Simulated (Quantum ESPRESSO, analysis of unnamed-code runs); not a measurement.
# Calculated records

## Migration in Li2O (Fm-3m): Li_i by the interstitialcy path, charge +1 (Quantum ESPRESSO)

The cell holds 82 atoms: 55 Li and 27 O. Cell: a = 9.719 Å, b = 9.719 Å, c = 9.719 Å, α = 60.0°, β = 60.0°, γ = 60.0°. It derives from Li2O (space group Fm-3m). Nearest the centre at fractional (0.208, 0.708, 0.875): Li82 at 0.95 Å, O21 at 1.87 Å, O54 at 1.88 Å, O48 at 1.92 Å, Li20 at 1.92 Å, Li53 at 1.92 Å, Li26 at 1.93 Å, Li16 at 2.50 Å. The cell carries charge +1.

| Item | Value |
| --- | --- |
| method | Quantum ESPRESSO plane-wave DFT, PBEsol, GBRV 1.5 PBEsol potentials; relaxation of all atoms of a defect supercell at fixed charge in a uniform background (and 1 further level or step) |
| program | Quantum ESPRESSO 7.5 |
| settings of one run | cutoff 544.228 eV, 167 bands, potential files O: o_pbesol_v1.2.uspp.F.UPF, Li: li_pbesol_v1.4.uspp.F.UPF, valence O: 6.0, Li: 3.0 e, potential kinds O: us, Li: us, k points zone centre |
| cost | 3 runs, 38 min in all on 4 MPI ranks of Intel Xeon Platinum 8375C at 2.90GHz (Ice Lake), shared host (the runs of this entry) |
| notes | The cell carries charge +1 in a uniform background. |
| barrier forward | 0.54 eV |
| barrier backward | 0.54 eV |
| end less start | 0.00 eV |
| hop length | 1.93 Å |
| band iterations, as the log counts them | 12 |

The top of the band lies 0.54 eV above the start and 0.54 eV above the end. With an assumed prefactor of 1e13 per second it gives one hop a second along this one path at about 210 K; whether such hops link up through the crystal wasn't checked.

[Hosts, paths, dates, database ids (printed as entryN), source tags and the programs' standing remarks are cut or masked in the printed files.]
